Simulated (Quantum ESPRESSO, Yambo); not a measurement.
# AgBr (Bromargyrite): G0W0 with Yambo, start to end, part 3 of 3

Aim: the G0W0 gap of AgBr (Bromargyrite) on PBE, step by step.

Quantum ESPRESSO 7.5 and Yambo 5.3.0; PBE and many-body steps on it, plane waves. Known limits of the many-body steps: not at the basis limit; d shell near the gap, gap tends to lie low; no spin-orbit coupling; coarse k mesh.

So far. Step 3 (Bands along the symmetry lines): The gap is 0.676 eV, as in the run before at this level. Step 4 (Empty states on the mesh, 4×4×4 mesh, 127 bands): On this mesh the gap is 0.676 eV.

## 6. Screening and self-energy, 4×4×4 mesh, 127 bands, screening to 197.3 eV

G0W0 replaces the xc potential by the self-energy, built once from these orbitals. Only a window of levels is corrected, while the sums run over the empty bands that the input names.

This step: G0W0 on PBE, plane waves, norm-conserving pseudopotentials.

Input file gw1.in:

```
HF_and_locXC
gw0
dyson
ppa
em1d
rim_cut
RandQpts= 1000000
RandGvec= 1 RL
EXXRLvcs= 76 Ry
VXCRLvcs= 304 Ry
Chimod= "HARTREE"
% BndsRnXp
 1 | 127 |
%
NGsBlkXp= 14.5 Ry
% LongDrXp
 1 | 1 | 1 |
%
% GbndRnge
 1 | 127 |
%
DysSolver= "n"
ExtendOut
PPAPntXp= 27.21138 eV
% QPkrange
 3 | 3 | 17 | 20 |
 1 | 1 | 17 | 20 |
%
```

Started as:

```
$ OMP_NUM_THREADS=1 mpirun -n 4 yambo -F gw1.in -J gw1 -C gw1 > gw1.log
```

The log of the run:

```text
 Yambo, version 5.3.0

 [02] CORE Variables Setup
 =========================

  [... cell, symmetries and grids as in the set-up ...]

  [02.05] Energies & Occupations
  ==============================

  [X] === General ===
  [X] Electronic Temperature                        :  0.000000  0.000000 [eV K]
  [X] Bosonic    Temperature                        :  0.000000  0.000000 [eV K]
  [X] Finite Temperature mode                       : no
  [X] El. density                                   :  0.74786E+24 [cm-3]
  [X] Fermi Level                                   :  9.392987 [eV]

  [X] === Gaps and Widths ===
  [X] Conduction Band Min                           :  0.676466 [eV]
  [X] Valence Band Max                              :  0.000000 [eV]
  [X] Filled Bands                                  :  18
  [X] Empty Bands                                   :   19  127
  [X] Direct Gap                                    :  2.544364 [eV]
  [X] Direct Gap localized at k                     :  1
  [X] Indirect Gap                                  :  0.676466 [eV]
  [X] Indirect Gap between kpts                     :  3  1
  [X] Last valence band width                       :  2.238986 [eV]
  [X] 1st conduction band width                     :  4.251732 [eV]

 [03] Transferred momenta grid and indexing
 ==========================================

 IBZ Q-points                                      :   8
 BZ  Q-points                                      :   64

 K/Q-points units:
 rlu = crystal or reduced units; cc = cartesian coordinates; iku = interal k-units

 Q [1]          [rlu]:  0.000000  0.000000  0.000000
 Q [2]          [rlu]:  0.87369E-17  0.87369E-17  0.25000
 Q [3]          [rlu]: -0.17474E-16 -0.17474E-16 -0.50000
 Q [4]          [rlu]:  0.37208E-17  0.25000      0.25000
 Q [5]          [rlu]:  0.80005E-17  0.25000      0.50000
 Q [6]          [rlu]: -0.17474E-16  0.25000     -0.25000
 Q [7]          [rlu]: -0.74416E-17 -0.50000     -0.50000
 Q [8]          [rlu]:  0.250000 -0.500000 -0.250000

 [04] Coloumb potential Random Integration (RIM)
 ===============================================

  [04.01] RIM initialization
  ==========================

  * Diagonal components only detected *

  8 x (sBL volume)        :  0.095449 [a.u.]
  sBZ random points       :  1000000
  Points outside the sBZ  :   7968281
  RL volume               :  0.763589 [a.u.]
  Integrated volume       :  0.766629 [a.u.]

  [04.02] RIM integrals
  =====================

  Gamma point sphere radius             :  0.082897 [a.u.]
  Points outside the sphere             :   800476
  [Int_sBZ(q=0) 1/q^2]*(Vol_sBZ)^(-1/3) =:  7.776341
                                 should be <:  7.795600

  Summary of Coulomb integrals for non-metallic bands |Q|[au] RIM/Bare

  Q [1] 0.100000E-4 0.997530 * Q [2] 0.249326 1.068862
  Q [4] 0.287897 1.068048 * Q [6] 0.407147 1.029920
  Q [5] 0.477423 1.023247 * Q [3] 0.498652 1.020326
  Q [7] 0.575793 1.016898 * Q [8] 0.643756 1.013869

 [05] Dipoles
 ============

  [05.01] Setup: observables and procedures
  =========================================

 [06] Dynamic Dielectric Matrix (PPA)
 ====================================

 [WR./gw1//ndb.pp]---------------------------------------------------------------
  Brillouin Zone Q/K grids (IBZ/BZ)                :    8   64    8   64
  RL vectors                                       :   4477 [WF]
  Coulomb cutoff potential                         : none
  Electronic Temperature                           :  0.000000 [K]
  Bosonic    Temperature                           :  0.000000 [K]
  PPA    diel. fun.  energies                      : Perdew, Burke & Ernzerhof(X)+Perdew, Burke & Ernzerhof(C)
  wavefunctions                                    : Perdew, Burke & Ernzerhof(X)+Perdew, Burke & Ernzerhof(C)
  Global Gauge                                     : length
  X matrix size                                    :  307
  X band range                                     :    1  127
  X e/h energy range                               : -1.000000 -1.000000 [eV]
  X Time ordering                                  : R
  X Hxc Kernel                                     : HARTREE
  X Drude frequency                                :  0.000000  0.000000
  X poles                                          :  100.0000 [o/o]
  RL vectors in the sum                            :   4477
  [r,Vnl] included                                 : yes
  Field direction                                  :  0.577350E-5  0.577350E-5  0.577350E-5
  BZ energy Double Grid                            : no
  BZ energy DbGd points                            : 0
  BZ Q point size factor                           : -1.000000
  X Optical Averaged directions                    : none

 [07] Local Exchange-Correlation + Non-Local Fock
 ================================================

 [VXC] Plane waves :  29123
 [EXS] Plane waves :   3719

 QP @ state[ 1 ] K range:  1  1
 QP @ state[ 1 ] b range:  17  20
 QP @ state[ 2 ] K range:  3  3
 QP @ state[ 2 ] b range:  17  20

 [xc] Functional : Perdew, Burke & Ernzerhof(X)+Perdew, Burke & Ernzerhof(C)
 [xc] LIBXC used to calculate xc functional
  PP Number of Atomic Species                      :  2
  NLCC RL compoments                               :  29123
  PP Number of Atomic Species                      :  2
  NLCC RL compoments                               :  29123

 [xc] E_xc :  -26.50061 [Ha]
      E_xc :  -53.00121 [Ry]

  Local XC kind (lXC) : Perdew, Burke & Ernzerhof(X)+Perdew, Burke & Ernzerhof(C)
  Non-Local XC kind (nlXC) : Hartree-Fock

  Corrections @ K [1] :  [eV]
 <17|nlXC|17> = -19.83227 -0.12793E-18 <17|lXC|17> = -14.89958  0.94408E-16
 <18|nlXC|18> = -19.83222  0.59767E-17 <18|lXC|18> = -14.89959  0.000000
 <19|nlXC|19> = -7.859712 -0.10642E-17 <19|lXC|19> = -11.58100 -0.37763E-15
 <20|nlXC|20> = -6.472508  0.19671E-17 <20|lXC|20> = -11.58768 -0.18882E-15

  Corrections @ K [3] :  [eV]
 <17|nlXC|17> = -26.10638  0.58399E-17 <17|lXC|17> = -20.90963  0.47204E-16
 <18|nlXC|18> = -26.10637  0.50458E-18 <18|lXC|18> = -20.90963 -0.47204E-16
 <19|nlXC|19> = -5.384865  0.43303E-17 <19|lXC|19> = -9.309766 -0.47204E-16
 <20|nlXC|20> = -9.471653 -0.82204E-18 <20|lXC|20> = -14.51292 -0.27290E-16

 [08] Dyson equation: Newton solver
 ==================================

  [08.01] G0W0 (W PPA)
  ====================

  [  GW  ] Bands range     :    1  127
  [GW/PPA] G damping       :  0.100000 [eV]

  QP @ state[ 1 ] K range:  1  1
  QP @ state[ 1 ] b range:  17  20
  QP @ state[ 2 ] K range:  3  3
  QP @ state[ 2 ] b range:  17  20

   Sc/G bands                                       :    1  127
   Sc/G damping                                     :  0.100000 ev
   Sc bands terminator                              : no
   Sx RL components                                 :   3719

   QP @ state[ 1 ] K range                          :  1  1
   QP @ state[ 1 ] b range                          :  17  20
   QP @ state[ 2 ] K range                          :  3  3
   QP @ state[ 2 ] b range                          :  17  20
   GF energies kind                                 : Perdew, Burke & Ernzerhof(X)+Perdew, Burke & Ernzerhof(C)
   GF WF`s kind                                     : Perdew, Burke & Ernzerhof(X)+Perdew, Burke & Ernzerhof(C)
   Xs energies kind                                 : Perdew, Burke & Ernzerhof(X)+Perdew, Burke & Ernzerhof(C)
   Xs WF`s kind                                     : Perdew, Burke & Ernzerhof(X)+Perdew, Burke & Ernzerhof(C)

 [11] Game Over & Game summary
```

Numbers from this step:

- G0W0 gap on the points computed: 2.043 eV
- starting gap on the mesh: 0.6765 eV
- k of the valence top: 0, 0, -0.5
- k of the conduction bottom: 0, 0, 0
- least direct G0W0 gap on the computed points: 4.433 eV
- Z at the valence top: 0.8019
- Z at the conduction bottom: 0.8281

The gap on the mesh goes from 0.68 eV to 2.04 eV, a correction of +1.37 eV.

Limits: finite bands, cutoff and mesh; d shell near the gap, gap tends to lie low; no spin-orbit coupling; coarse k mesh. v1 is the top filled band, c1 the lowest empty one. Levels before and after the correction, in eV, zero at the valence-band top of each column:

|  | conduction bottom | valence top |
| --- | --- | --- |
| Kohn-Sham | 0.68 | 0.00 |
| G0W0 | 2.04 | 0.00 |

|  | level | energy (eV) |
| --- | --- | --- |
| Kohn-Sham | Γ v2-v1 | -1.868 |
| Kohn-Sham | Γ c1 | 0.676 |
| Kohn-Sham | Γ c2 | 9.933 |
| Kohn-Sham | (0 0 -0.5) v2-v1 | 0.000 |
| Kohn-Sham | (0 0 -0.5) c1 | 3.790 |
| Kohn-Sham | (0 0 -0.5) c2 | 6.489 |
| G0W0 | Γ v2-v1 | -2.390 |
| G0W0 | Γ c1 | 2.043 |
| G0W0 | Γ c2 | 11.866 |
| G0W0 | (0 0 -0.5) v2-v1 | 0.000 |
| G0W0 | (0 0 -0.5) c1 | 5.141 |
| G0W0 | (0 0 -0.5) c2 | 7.977 |

## 7. Where the time went

Times are wall times on the hardware named with each run, good to a factor of about two.

| step | time | memory (GiB) |
| --- | --- | --- |
| ground state | 7.1 s | 0.26 |
| bands along the symmetry lines | 5.3 s | 0.23 |
| empty states on the mesh | 8.4 s | 0.35 |

## 8. What came out

```
PBE gap              : 0.68 eV, indirect
G0W0 gap on the mesh : 2.04 eV
GW settings          : 4×4×4 mesh, 127 bands, screening to 197.3 eV, Godby-Needs plasmon pole
known limits         : not at the basis limit; d shell near the gap, gap tends to lie low; no spin-orbit coupling; coarse k mesh
```

What this shows: G0W0 moves the gap on the mesh from 0.68 eV to 2.04 eV (+1.37 eV), with Z of 0.80 and 0.83 at the edges. Only 2 of the mesh's irreducible points were corrected, so a valley elsewhere could overtake. The dearest step here is «screening and self-energy». Bands and cutoff are finite, so the gap is not at the basis limit. The miss can reach some tenths of an eV and take either sign; the mesh is an error of its own. In the G0W0 run levels were corrected at 2 k points alone, so a gap called «on the mesh» is the least over those, and an edge elsewhere would be missed. The 4×4×4 mesh is coarse for this cell, which bears on the long-range parts of exchange and screening. A d shell, filled or nearly so, lies near the gap. One-shot GW converges very slowly in bands there, not always from below, and on a semilocal start the gap tends to come out low; starts rich in exact exchange can overshoot instead. The many-body steps are scalar-relativistic: spin-orbit coupling is not in them.

[Paths, hosts, dates, memory and timing lines, banners, echoed tables and standing remarks are left out of the program output.]

[Logs are printed without paths, hosts, clocks, repeated set-up lines and the standing remarks that a program may print on its own settings, such as how far it seeks lower states.]

[Runs of the session that timed out or met a known fault of the program may be left out.]

[Hosts, paths, dates, database ids (printed as entryN), source tags and the programs' standing remarks are cut or masked in the printed files.]
